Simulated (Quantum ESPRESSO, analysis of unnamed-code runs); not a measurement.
## Vibrations at H_i in SrAl2S4 (Cccm) from displaced atoms (Quantum ESPRESSO)

The cell holds 57 atoms: 8 Sr, 16 Al, 32 S and 1 H. Its edges and angles: a = 14.691 Å, b = 11.974 Å, c = 11.935 Å, α = 75.8°, β = 52.2°, γ = 52.0°. It derives from SrAl2S4. Nearest the centre at fractional (0.287, 0.713, 0.715): H57 at 1.43 Å, S26 at 1.46 Å, S30 at 1.97 Å, Al14 at 2.70 Å, Sr2 at 2.78 Å, Sr6 at 2.84 Å, Al10 at 2.87 Å, S54 at 3.12 Å. The cell carries charge +1.

| Property | Result |
| --- | --- |
| method | Quantum ESPRESSO plane-wave DFT, PBEsol, GBRV 1.5 PBEsol potentials; relaxation of all atoms of a defect supercell at fixed charge in a uniform background (and 2 further levels or steps) |
| program | Quantum ESPRESSO 7.5 and analysis of the unnamed code runs 0.2.0 |
| settings of one run | cutoff 612.256 eV, 168 bands, valence Al: 3.0, H: 1.0, S: 6.0, Sr: 10.0 e, potential kinds Al: us, H: us, S: us, Sr: us |
| cost | 25 runs, 52 min in all on 8 MPI ranks of Arm Neoverse V2, shared host (the runs of this entry) |
| notes | The cell carries charge +1 in a uniform background. The program’s warnings: negative rho. Limits: harmonic modes at zero temperature, one cell at the zone centre, and PBEsol’s own bond lengths, which move frequencies by a few per cent; hydrogen in a bridge or a short hydrogen bond is strongly anharmonic, and modes on the outer displaced atoms depend on the cut. |
| atoms displaced | 4 |
| highest modes | 2340, 640, 476, 328 cm⁻¹ |
| highest mode lies on | H57, share 0.97 |

The highest mode lies at 2340 cm⁻¹, with a share of 0.97 on H57. In the relaxed cell the nearest neighbours of H57 are S26 at 1.38 Å, S54 at 2.64 Å and Sr6 at 2.81 Å.

[Hosts, paths, dates, database ids (printed as entryN), source tags and the programs' standing remarks are cut or masked in the printed files.]
